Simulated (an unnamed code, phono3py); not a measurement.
Computed results, one entry a study.

```xyz
2
Lattice="0.000 2.814 2.814 2.814 0.000 2.814 2.814 2.814 0.000" Properties=species:S:1:pos:R:3 pbc="T T T" subject="Scattering channels in AlAs (F-43m), one at a time" method="DFT LDA, scalar-relativistic, plane waves, PAW; PAW set soft_1; phono3py on the unnamed code's force constants (and 1 further level or step)" program="phono3py 4.10.0 and the unnamed code" settings_of_one_run="third order supercell 3×3×3, 6×6×6 supercell, pair cutoff 4.817 Å, dipole term on, q-mesh of the transport sums 19×19×19, isotopes natural, solver RTA, delta function tetrahedron" cost="19 runs, 8.3 min in all on 8 threads of Arm Neoverse V1, shared host (the runs of this entry)" notes="The last step of the mesh series (17 to 23) moves κ at 300 K by +6.0 %, while the coarsest mesh gives 104 % of the densest value. A measured thermal conductivity near room temperature is 98 W/m/K (arXiv:1611.05714); the calculated 87.6 W/m/K differs by -11 %. Missing scattering can’t explain a value that is too low; the supercell, the cutoff, the meshes, the functional and the use of 0 K frequencies can." kappa_at_300_k_rta_natural_isotopes_mesh_19x19x19="87.5 W/m/K" kappa_at_300_k_rta_pure_mesh_19x19x19="87.5 W/m/K" kappa_at_300_k_with_coherences_mesh_19x19x19="87.8 W/m/K" kappa_at_300_k_no_dipole_term_mesh_19x19x19="89.4 W/m/K"
Al    0.000    0.000    0.000
As    1.407    1.407    1.407
```

[Logs are printed without paths, hosts, clocks, repeated set-up lines and the standing remarks that a program may print on its own settings, such as how far it seeks lower states.]

[Hosts, paths, dates, database ids (printed as entryN), source tags and the programs' standing remarks are cut or masked in the printed files.]

[A step with changed settings may run another functional than the one named; its input shows which.]
